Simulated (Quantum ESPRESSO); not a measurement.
# Monolayer H-WS2: surface electronic structure, part 4 of 8

Wanted: the bands by layer, the work function or ionisation potential, and valence spectra of monolayer H-WS2.

From the literature, measured:
- Spin–orbit splitting, valence band splitting at K: 0.42 eV (k-resolved PEEM (microARPES), EDC fits; transferred single layer on hBN flake, annealed in UHV). “Imaging microscopic electronic contrasts at the interface of single-layer WS2 with oxide and boron nitride substrates”, 2019, arxiv:1903.10400.
- Band energy, valence band maximum at K above the local valence band maximum at Gamma: 0.2 eV (k-resolved PEEM (microARPES), EDC fits; transferred single layer; same offset found on SiO2, TiO2 and hBN; one value quoted for all three substrates (hBN, SiO2, TiO2); bands strongly broadened on the oxides). “Imaging microscopic electronic contrasts at the interface of single-layer WS2 with oxide and boron nitride substrates”, 2019, arxiv:1903.10400.
- Spin–orbit splitting, valence band maximum at K, twist angle 33 deg: 440 meV (nano-ARPES; CVD monolayer flake 1 transferred onto epitaxial graphene; 70 K; Transferred flake on graphene, tensile strain inferred from DFT comparison; splitting varies with twist angle). “Strain and Spin-Orbit Coupling Engineering in Twisted WS2/Graphene Heterobilayer”, 2021, pmc:8625993.

Quantum ESPRESSO 7.5; DFT, PBEsol, plane waves, ultrasoft GBRV pseudopotentials, scalar-relativistic (the session's first sound run).

So far, gap on the k-mesh (eV): step 2 (the crystal that the slab is cut from) 1.30; step 3 (relaxing the atoms) 1.97.

## Step 6: Projected DOS and spectra

projwfc.x splits the states by atom and shell, which the spectra need, since each shell has its own cross section.

The input, projwfc.in:

```
&projwfc
  prefix = 'pes'
  outdir = './tmp'
  filpdos = 'pes'
  ngauss = 0
  degauss = 0.00882
  DeltaE = 0.05
  Emin = -28.33
  Emax = 13.67
/
```

Started as:

```sh
$ OMP_NUM_THREADS=1 mpirun -n 4 projwfc.x -in projwfc.in > projwfc.out
```

The log of the run:

```text
[banner, memory and clock lines left out]
Program PROJWFC v.7.5 starts

          URL

     ./tmp/pes.save/

     IMPORTANT: XC functional enforced from input :
     Exchange-correlation= PBESOL
                           (   1   4  10   8   0   0   0)
     Any further DFT definition will be discarded
     Please, verify this is what you really want

     negative rho (up, down):  6.771E-02 0.000E+00

     Gaussian broadening (read from input): ngauss,degauss=   0    0.008820

     Calling projwave ....
     one sub-group per band group will be used

     linear algebra parallelized on   4 procs

  Problem Sizes
  natomwfc =           21
  nx       =           11
  nbnd     =           21
  nkstot   =           19
  npwx     =         1147
  nkb      =           62

     Atomic states used for projection
     (read from pseudopotential files):

     state #   1: atom   1 (S  ), wfc  1 (l=0 m= 1)
     state #   2: atom   1 (S  ), wfc  2 (l=1 m= 1)
     state #   3: atom   1 (S  ), wfc  2 (l=1 m= 2)
     state #   4: atom   1 (S  ), wfc  2 (l=1 m= 3)
     state #   5: atom   2 (W  ), wfc  1 (l=0 m= 1)
     state #   6: atom   2 (W  ), wfc  2 (l=1 m= 1)
     state #   7: atom   2 (W  ), wfc  2 (l=1 m= 2)
     state #   8: atom   2 (W  ), wfc  2 (l=1 m= 3)
     state #   9: atom   2 (W  ), wfc  3 (l=2 m= 1)
     state #  10: atom   2 (W  ), wfc  3 (l=2 m= 2)
     state #  11: atom   2 (W  ), wfc  3 (l=2 m= 3)
     state #  12: atom   2 (W  ), wfc  3 (l=2 m= 4)
     state #  13: atom   2 (W  ), wfc  3 (l=2 m= 5)
     state #  14: atom   2 (W  ), wfc  4 (l=0 m= 1)
     state #  15: atom   2 (W  ), wfc  5 (l=1 m= 1)
     state #  16: atom   2 (W  ), wfc  5 (l=1 m= 2)
     state #  17: atom   2 (W  ), wfc  5 (l=1 m= 3)
     state #  18: atom   3 (S  ), wfc  1 (l=0 m= 1)
     state #  19: atom   3 (S  ), wfc  2 (l=1 m= 1)
     state #  20: atom   3 (S  ), wfc  2 (l=1 m= 2)
     state #  21: atom   3 (S  ), wfc  2 (l=1 m= 3)

 k =   0.0000000000  0.0000000000  0.0000000000
==== e(   1) =   -73.75532 eV ====
     psi = 0.970*[#   5]+0.009*[#   2]+0.009*[#  19]+0.008*[#  14]+0.002*[#   9]
          +0.002*[#   1]+0.002*[#  18]
    |psi|^2 = 1.000
==== e(   2) =   -38.05573 eV ====
     psi = 0.973*[#   6]+0.009*[#  15]+0.004*[#   2]+0.004*[#  19]+0.004*[#   1]
          +0.004*[#  18]
    |psi|^2 = 1.000
==== e(   3) =   -37.82060 eV ====
     psi = 0.483*[#   7]+0.483*[#   8]+0.016*[#  16]+0.016*[#  17]
    |psi|^2 = 1.000
==== e(   4) =   -37.82060 eV ====
     psi = 0.483*[#   7]+0.483*[#   8]+0.016*[#  16]+0.016*[#  17]
    |psi|^2 = 1.000
==== e(   5) =   -14.86401 eV ====
     psi = 0.411*[#  14]+0.276*[#   1]+0.276*[#  18]+0.014*[#   5]+0.011*[#   2]
          +0.011*[#  19]
    |psi|^2 = 0.999
==== e(   6) =   -13.17095 eV ====
     psi = 0.425*[#  15]+0.277*[#   1]+0.277*[#  18]+0.018*[#   6]
    |psi|^2 = 0.999
==== e(   7) =    -6.48210 eV ====
     psi = 0.319*[#   9]+0.245*[#   2]+0.245*[#  19]+0.055*[#   1]+0.055*[#  18]
          +0.050*[#  14]+0.015*[#   5]
    |psi|^2 = 0.985
==== e(   8) =    -2.65806 eV ====
     psi = 0.331*[#  12]+0.331*[#  13]+0.081*[#   3]+0.081*[#   4]+0.081*[#  20]
          +0.081*[#  21]+0.001*[#  16]+0.001*[#  17]
    |psi|^2 = 0.989
==== e(   9) =    -2.65806 eV ====
     psi = 0.331*[#  12]+0.331*[#  13]+0.081*[#   3]+0.081*[#   4]+0.081*[#  20]
          +0.081*[#  21]+0.001*[#  16]+0.001*[#  17]
    |psi|^2 = 0.989
==== e(  10) =    -2.16667 eV ====
     psi = 0.488*[#   2]+0.488*[#  19]+0.010*[#  15]+0.008*[#   6]
    |psi|^2 = 0.994
==== e(  11) =    -1.34950 eV ====
     psi = 0.262*[#  10]+0.262*[#  11]+0.115*[#   3]+0.115*[#   4]+0.115*[#  20]
          +0.115*[#  21]
    |psi|^2 = 0.985
==== e(  12) =    -1.34950 eV ====
     psi = 0.262*[#  10]+0.262*[#  11]+0.115*[#   3]+0.115*[#   4]+0.115*[#  20]
          +0.115*[#  21]
    |psi|^2 = 0.985
==== e(  13) =    -0.11776 eV ====
     psi = 0.601*[#   9]+0.175*[#   2]+0.175*[#  19]+0.008*[#   1]+0.008*[#  18]

    |psi|^2 = 0.969
==== e(  14) =     3.20442 eV ====
     psi = 0.218*[#  10]+0.218*[#  11]+0.130*[#   3]+0.130*[#   4]+0.130*[#  20]
          +0.130*[#  21]
    |psi|^2 = 0.956
==== e(  15) =     3.20442 eV ====
     psi = 0.218*[#  10]+0.218*[#  11]+0.130*[#   3]+0.130*[#   4]+0.130*[#  20]
          +0.130*[#  21]
    |psi|^2 = 0.956
==== e(  16) =     3.34990 eV ====
     psi = 0.163*[#   3]+0.163*[#   4]+0.163*[#  20]+0.163*[#  21]+0.158*[#  12]
          +0.158*[#  13]+0.009*[#  16]+0.009*[#  17]
    |psi|^2 = 0.987
[...]
psi = 0.163*[#   3]+0.163*[#   4]+0.163*[#  20]+0.163*[#  21]+0.158*[#  12]
          +0.158*[#  13]+0.009*[#  16]+0.009*[#  17]
[...]
psi = 0.089*[#  14]+0.028*[#   1]+0.028*[#  18]+0.018*[#   9]+0.009*[#   2]
          +0.009*[#  19]
[...]
psi = 0.072*[#  15]+0.024*[#   1]+0.024*[#  18]
[...]
psi = 0.335*[#  14]+0.097*[#   1]+0.097*[#  18]+0.034*[#   2]+0.034*[#  19]
          +0.012*[#   9]
[...]
psi = 0.026*[#  14]+0.009*[#   9]+0.006*[#   1]+0.006*[#  18]+0.003*[#   2]
          +0.003*[#  19]
[...]
k =   0.0000000000  0.0962250447  0.0000000000
[...]
+0.002*[#  14]+0.002*[#   9]
[...]
+0.004*[#  18]
[...]
psi = 0.483*[#   7]+0.483*[#   8]+0.015*[#  16]+0.015*[#  17]
[...]
+0.016*[#   5]+0.010*[#   2]+0.010*[#  19]+0.001*[#   3]+0.001*[#   4]
          +0.001*[#  20]+0.001*[#  21]+0.001*[#   9]
[...]
+0.005*[#  11]
[...]
+0.051*[#  14]+0.014*[#   5]+0.002*[#  12]+0.002*[#  13]
[...]
+0.083*[#  21]+0.018*[#  14]+0.007*[#   1]+0.007*[#  18]+0.002*[#  16]
          +0.002*[#  17]
[...]
+0.086*[#  21]+0.004*[#  16]+0.004*[#  17]
[...]
+0.029*[#   4]+0.029*[#  20]+0.029*[#  21]+0.017*[#  15]+0.004*[#   6]

[...]
+0.117*[#  21]
[...]
+0.102*[#   4]+0.102*[#  20]+0.102*[#  21]+0.004*[#   6]
[...]
+0.008*[#  16]+0.008*[#  17]+0.008*[#  12]+0.008*[#  13]+0.003*[#   3]
          +0.003*[#   4]+0.003*[#  20]+0.003*[#  21]
[...]
+0.143*[#  21]+0.012*[#   2]+0.012*[#  19]+0.010*[#  14]+0.009*[#   9]
          +0.009*[#   1]+0.009*[#  18]+0.001*[#  16]+0.001*[#  17]
[...]
+0.104*[#  21]+0.021*[#   1]+0.021*[#  18]+0.009*[#  15]+0.005*[#   2]
          +0.005*[#  19]
[...]
+0.008*[#   4]+0.008*[#  20]+0.008*[#  21]+0.002*[#   9]
[...]
k =   0.0000000000  0.2886751341  0.0000000000
[...]
+0.002*[#   9]+0.001*[#   1]+0.001*[#  18]
[...]
+0.002*[#   3]+0.002*[#   4]+0.002*[#  20]+0.002*[#  21]
[...]
+0.001*[#   4]+0.001*[#  20]+0.001*[#  21]
[...]
+0.004*[#   8]+0.004*[#   9]
[...]
+0.003*[#   7]+0.003*[#   8]
[...]
+0.131*[#  21]+0.023*[#  16]+0.023*[#  17]
[...]
+0.005*[#  10]+0.005*[#  11]
[...]
+0.014*[#  17]+0.013*[#   1]+0.013*[#  18]+0.011*[#  14]
[...]
+0.008*[#   1]+0.008*[#  18]+0.004*[#  16]+0.004*[#  17]
[...]
+0.105*[#  21]+0.006*[#  16]+0.006*[#  17]
[...]
+0.003*[#  20]+0.003*[#  21]+0.002*[#   5]
[...]
k =   0.0000000000  0.3849001787  0.0000000000
[...]
+0.001*[#  12]+0.001*[#  13]
[...]
+0.002*[#   1]+0.002*[#  18]+0.001*[#   2]+0.001*[#  19]
[...]
+0.005*[#  21]+0.004*[#   9]
[...]
+0.001*[#   2]+0.001*[#  19]
[...]
+0.015*[#  18]+0.003*[#   6]
[...]
+0.007*[#  16]+0.007*[#  17]+0.005*[#   1]+0.005*[#  18]
[...]
+0.008*[#  20]+0.008*[#  21]+0.003*[#  12]+0.003*[#  13]
[...]
psi = 0.042*[#  15]+0.002*[#   1]+0.002*[#  18]
[...]
k =   0.0000000000  0.4811252234  0.0000000000
[...]
+0.006*[#  19]+0.002*[#   1]+0.002*[#  18]+0.001*[#  14]
[...]
+0.008*[#  16]+0.008*[#  17]+0.003*[#   1]+0.003*[#  18]
[...]
+0.004*[#   2]+0.004*[#  19]+0.003*[#  10]+0.003*[#  11]
[...]
k =   0.0000000000 -0.5773502681  0.0000000000
[...]
+0.004*[#  19]+0.004*[#   1]+0.004*[#  18]+0.002*[#  14]
[...]
k =   0.0833333333  0.1443375672  0.0000000000
[...]
psi = 0.484*[#   7]+0.484*[#   8]+0.014*[#  16]+0.014*[#  17]
[...]
k =   0.0833333333  0.2405626119  0.0000000000
[...]
k =   0.0833333333  0.3367876566  0.0000000000
[...]
k =   0.0833333333  0.4330127012  0.0000000000
[...]
k =   0.0833333333  0.5292377459  0.0000000000
[...]
k =   0.1666666667  0.2886751344  0.0000000000
[...]
k =   0.1666666667  0.3849001791  0.0000000000
[...]
k =   0.1666666667  0.4811252237  0.0000000000
[...]
k =   0.1666666667  0.5773502684  0.0000000000
[...]
k =   0.2500000000  0.4330127015  0.0000000000
[...]
+0.003*[#   4]+0.003*[#  20]+0.003*[#  21]
[...]
+0.003*[#  17]+0.002*[#   1]+0.002*[#  18]+0.002*[#  14]
[...]
+0.002*[#   2]+0.002*[#  19]+0.002*[#   1]+0.002*[#  18]
[...]
+0.005*[#  17]+0.002*[#   1]+0.002*[#  18]+0.002*[#  14]
[...]
+0.005*[#  16]+0.005*[#  17]+0.003*[#   1]+0.003*[#  18]
[...]
+0.018*[#  19]+0.016*[#   5]+0.006*[#   9]
[...]
k =   0.2500000000  0.5292377462  0.0000000000
[...]
+0.003*[#  21]+0.002*[#  16]+0.002*[#  17]
[...]
+0.138*[#  21]+0.007*[#  15]+0.004*[#   1]+0.004*[#  18]
[...]
+0.006*[#   1]+0.006*[#  18]
[...]
+0.016*[#  15]+0.002*[#   6]
[...]
+0.007*[#   2]+0.007*[#  19]
[...]
+0.003*[#  16]+0.003*[#  17]
[...]
+0.103*[#  21]+0.001*[#   1]+0.001*[#  18]+0.001*[#  15]
[...]
+0.003*[#   3]+0.003*[#   4]+0.003*[#  20]+0.003*[#  21]
[...]
+0.012*[#   5]+0.006*[#   2]+0.006*[#  19]
[...]
+0.017*[#   3]+0.017*[#   4]+0.017*[#  20]+0.017*[#  21]+0.011*[#   2]
          +0.011*[#  19]+0.005*[#   1]+0.005*[#   9]+0.005*[#  18]+0.004*[#   5]
          +0.001*[#   7]+0.001*[#   8]
[...]
+0.001*[#   1]+0.001*[#  18]
[...]
+0.013*[#  12]+0.013*[#  13]+0.010*[#   2]+0.010*[#  19]+0.003*[#   3]
          +0.003*[#   4]+0.003*[#  20]+0.003*[#  21]+0.002*[#   9]
[...]
k =   0.3333333333  0.5773502687  0.0000000000
[...]
+0.004*[#  18]+0.003*[#  12]+0.003*[#  13]
[...]
+0.003*[#  13]+0.003*[#  20]+0.003*[#  21]
[...]
+0.005*[#  21]
[...]
+0.048*[#  13]+0.008*[#   2]+0.008*[#  19]+0.006*[#   7]+0.006*[#   8]

[...]
+0.003*[#  19]
[...]
+0.135*[#  21]
[...]
+0.161*[#   9]+0.004*[#   5]
[...]
+0.099*[#  17]+0.068*[#  12]+0.068*[#  13]+0.007*[#   7]+0.007*[#   8]

[...]
+0.071*[#  18]+0.013*[#  16]+0.013*[#  17]+0.005*[#   7]+0.005*[#   8]

[...]
+0.009*[#   6]
[...]
+0.050*[#  18]
[...]
psi = 0.357*[#  12]+0.357*[#  13]+0.061*[#   3]+0.061*[#   4]+0.061*[#  20]
          +0.061*[#  21]+0.017*[#  16]+0.017*[#  17]
[...]
==== e(  14) =     2.22347 eV ====
     psi = 0.790*[#   9]+0.102*[#  14]+0.019*[#   3]+0.019*[#   4]+0.019*[#  20]
          +0.019*[#  21]
    |psi|^2 = 0.968
==== e(  15) =     3.36168 eV ====
     psi = 0.226*[#  10]+0.226*[#  11]+0.105*[#   3]+0.105*[#   4]+0.105*[#  20]
          +0.105*[#  21]
    |psi|^2 = 0.872
==== e(  16) =     4.34557 eV ====
     psi = 0.306*[#  12]+0.306*[#  13]+0.159*[#   2]+0.159*[#  19]+0.013*[#   1]
          +0.013*[#  18]+0.004*[#  16]+0.004*[#  17]
    |psi|^2 = 0.964
==== e(  17) =     6.05907 eV ====
     psi = 0.281*[#  10]+0.281*[#  11]+0.156*[#   2]+0.156*[#  19]+0.060*[#   1]
          +0.060*[#  18]
    |psi|^2 = 0.991
==== e(  18) =     6.72618 eV ====
     psi = 0.390*[#  14]+0.049*[#   3]+0.049*[#   4]+0.049*[#  20]+0.049*[#  21]
          +0.029*[#   9]+0.014*[#   5]
    |psi|^2 = 0.628
==== e(  19) =     7.37657 eV ====
     psi = 0.171*[#  16]+0.171*[#  17]+0.043*[#  12]+0.043*[#  13]+0.013*[#   3]
          +0.013*[#   4]+0.013*[#  20]+0.013*[#  21]+0.001*[#   7]+0.001*[#   8]

    |psi|^2 = 0.481
==== e(  20) =     9.44775 eV ====

    |psi|^2 = 0.001
==== e(  21) =    10.75348 eV ====
     psi = 0.215*[#  16]+0.215*[#  17]+0.024*[#  12]+0.024*[#  13]+0.021*[#   1]
          +0.021*[#  18]+0.011*[#   2]+0.011*[#  19]+0.002*[#   7]+0.002*[#   8]

    |psi|^2 = 0.545

Lowdin Charges:

     Atom #   1: total charge =   5.6340, s =  1.5396,
     Atom #   1: total charge =   5.6340, p =  4.0944, pz=  1.4962, px=  1.2991, py=  1.2991,
     Atom #   1: total charge =   5.6340, d =  0.0000, dz2=  0.0000, dxz=  0.0000, dyz=  0.0000, dx2-y2=  0.0000, dxy=  0.0000,
     Atom #   2: total charge =  14.5866, s =  2.4303,
     Atom #   2: total charge =  14.5866, p =  7.2766, pz=  2.4347, px=  2.4210, py=  2.4210,
     Atom #   2: total charge =  14.5866, d =  4.8798, dz2=  1.0781, dxz=  0.9127, dyz=  0.9127, dx2-y2=  0.9882, dxy=  0.9882,
     Atom #   3: total charge =   5.6340, s =  1.5396,
     Atom #   3: total charge =   5.6340, p =  4.0944, pz=  1.4962, px=  1.2991, py=  1.2991,
     Atom #   3: total charge =   5.6340, d =  0.0000, dz2=  0.0000, dxz=  0.0000, dyz=  0.0000, dx2-y2=  0.0000, dxy=  0.0000,
     Spilling Parameter:   0.0056
```

Wall time 1.1 s (4 MPI ranks of Arm Neoverse V2, shared host).

This step gave:

```
zero of energy                                 : valence-band maximum
gap from the DOS mesh                          : 1.967 eV
share of occupied states in no projected shell : 0.0078 of the occupied states in the window
```

The DOS has structure finer than the step of the table below, so its rows give means over 0.5 eV, whole bins alone (the curve runs from -16.7 to 5.85 eV). Peaks (eV: height): total -4.45: 4.86, -3.65: 4.32, -2.05: 4.34, 2.95: 4.83; S 3p -4.45: 2.63, -3.65: 2.64, -2.05: 2.98, -1.35: 2.01; W 5d -4.45: 1.34, -0.85: 1.50, 2.95: 2.90, 3.35: 2.39; S 3s -12.45: 3.08, -4.45: 0.459; W 6p -13.65: 0.271, -13.05: 0.677, -12.65: 0.649, -3.65: 0.273.

DOS against E, zero at the valence-band maximum; means over each step; values in states/eV/cell:

```csv
E (eV),total,S 3p,W 5d,S 3s,W 6p,W 6s
-16.0,0,0,0,0,0,0
-15.5,1.6e-4,3.5e-6,0,8.9e-5,0,6.8e-5
-15.0,0.202,0.00512,6.5e-4,0.107,0.0166,0.0724
-14.5,0.418,0.0131,0.00460,0.212,0.0830,0.105
-14.0,0.482,0.0167,0.0112,0.247,0.123,0.0836
-13.5,0.791,0.0219,0.0279,0.435,0.232,0.0732
-13.0,2.22,0.0425,0.169,1.38,0.562,0.0642
-12.5,3.66,0.0542,0.564,2.60,0.397,0.0398
-12.0,0.229,0.00233,0.0412,0.172,0.0131,4.6e-4
-11.5,0,0,0,0,0,0
-11.0,0,0,0,0,0,0
-10.5,0,0,0,0,0,0
-10.0,0,0,0,0,0,0
-9.5,0,0,0,0,0,0
-9.0,0,0,0,0,0,0
-8.5,0,0,0,0,0,0
-8.0,0,0,0,0,0,0
-7.5,0,0,0,0,0,0
-7.0,0.0578,0.0338,0.00974,0.00173,0.00496,0.00698
-6.5,1.06,0.598,0.229,0.0463,0.0645,0.109
-6.0,2.36,1.31,0.702,0.0705,0.0920,0.159
-5.5,2.04,1.20,0.646,0.0587,0.0756,0.0375
-5.0,0.912,0.575,0.228,0.0378,0.0542,0.00911
-4.5,3.53,1.90,0.936,0.340,0.157,0.155
-4.0,1.25,0.719,0.366,0.0666,0.0591,0.0265
-3.5,3.35,2.01,1.05,0.0602,0.185,0.0132
-3.0,1.59,0.884,0.581,0.0250,0.0704,0.0145
-2.5,2.03,1.23,0.650,0.0564,0.0722,0.00971
-2.0,3.53,2.41,0.808,0.114,0.155,0.0168
-1.5,2.08,1.58,0.366,0.0419,0.0603,0.00376
-1.0,2.18,0.921,1.10,0.0334,0.0893,0.0115
-0.5,1.74,0.573,1.05,0.0185,0.0579,0.0171
0.0,0.288,0.0803,0.193,0.00137,0.00754,0.00229
0.5,3.0e-4,7.3e-5,2.1e-4,0,9.9e-6,0
1.0,0,0,0,0,0,0
1.5,0.00210,8.8e-4,0.00105,2.6e-5,2.4e-6,3.2e-5
2.0,1.12,0.444,0.578,0.0143,0.00511,0.0169
2.5,2.46,0.830,1.45,0.0215,0.0199,0.0355
3.0,3.86,1.20,2.33,0.102,0.0464,0.0282
3.5,3.25,0.873,1.98,0.0937,0.0434,0.0417
4.0,1.90,0.618,0.986,0.0874,0.0361,0.0108
4.5,1.42,0.642,0.642,0.0355,0.00691,7.3e-5
5.0,1.69,0.599,0.684,0.0889,0.00849,0.0292
5.5,1.57,0.204,0.286,0.0730,0.0407,0.229
```

This run's widths, added to any smearing of the DOS itself: Gaussian 0.6 eV, Lorentzian 0.1 eV plus 0.08 an eV of depth. The intensity by binding energy, zero at the valence-band maximum; values in % of the maximum within 13 eV:

```csv
binding energy (eV),21.2 eV,100 eV,1486.7 eV,9251.7 eV
-1,2.30,2.04,2.50,2.46
0,29.7,16.7,29.8,30.4
1,93.5,68.3,93.4,90.6
2,84.6,99.4,85.9,73.8
3,73.0,67.1,73.4,68.1
4,70.8,72.4,75.6,72.2
5,52.4,55.9,57.0,55.0
6,54.0,53.8,57.1,56.9
7,12.9,14.4,14.7,15.4
8,3.12,4.12,4.71,5.16
9,1.54,2.99,3.88,4.59
10,0.948,3.61,5.22,6.56
11,0.653,7.32,11.4,14.7
12,-,27.8,44.6,57.6
13,-,39.7,62.6,83.5
14,-,16.9,26.0,37.2
15,-,7.45,11.4,17.1
16,-,2.95,4.47,6.47
```

Maxima picked by a test of local sharpness, so broad peaks and shoulders can be missing; peaks within 0.45 eV of a curve's cut are left out. Valence peaks, by row:

```csv
photon energy (eV),binding energy (eV),height (% of the maximum within 13 eV),main shell,its share (%)
21.2,5.722,59.72,W 5d,72.21
21.2,4.372,71.28,W 5d,70.96
21.2,3.472,83.95,W 5d,72.85
21.2,2.122,86.79,W 5d,65.28
21.2,0.8223,100,W 5d,85.58
100,12.67,44.3,S 3s,86.33
100,5.722,58.87,S 3p,73.45
100,4.422,75.86,S 3p,70.96
100,3.572,80.53,S 3p,74.25
100,2.022,100,S 3p,80.24
1487,12.67,70.51,S 3s,76.21
1487,5.722,62.51,W 5d,68.72
1487,4.422,79.36,W 5d,63.19
1487,3.522,85.16,W 5d,71.13
1487,2.122,88.32,W 5d,63.77
1487,0.7723,100,W 5d,85.71
9252,12.67,92.54,S 3s,75.32
9252,5.772,61.17,W 5d,75.32
9252,4.422,78.17,W 5d,69.05
9252,3.522,78.87,W 5d,82.67
9252,2.172,76.89,W 5d,79.45
9252,0.7723,100,W 5d,92.25
```

(Continued in part 5 of 8.)

[Logs are printed without paths, hosts, clocks, repeated set-up lines and the standing remarks that a program may print on its own settings, such as how far it seeks lower states.]

[Hosts, paths, dates, database ids (printed as entryN), source tags and the programs' standing remarks are cut or masked in the printed files.]

[Maps of the electrostatic potential energy from the unnamed code leave out the sawtooth potential of an applied field or a dipole correction, so their vacuum need not be flat; work functions include it.]
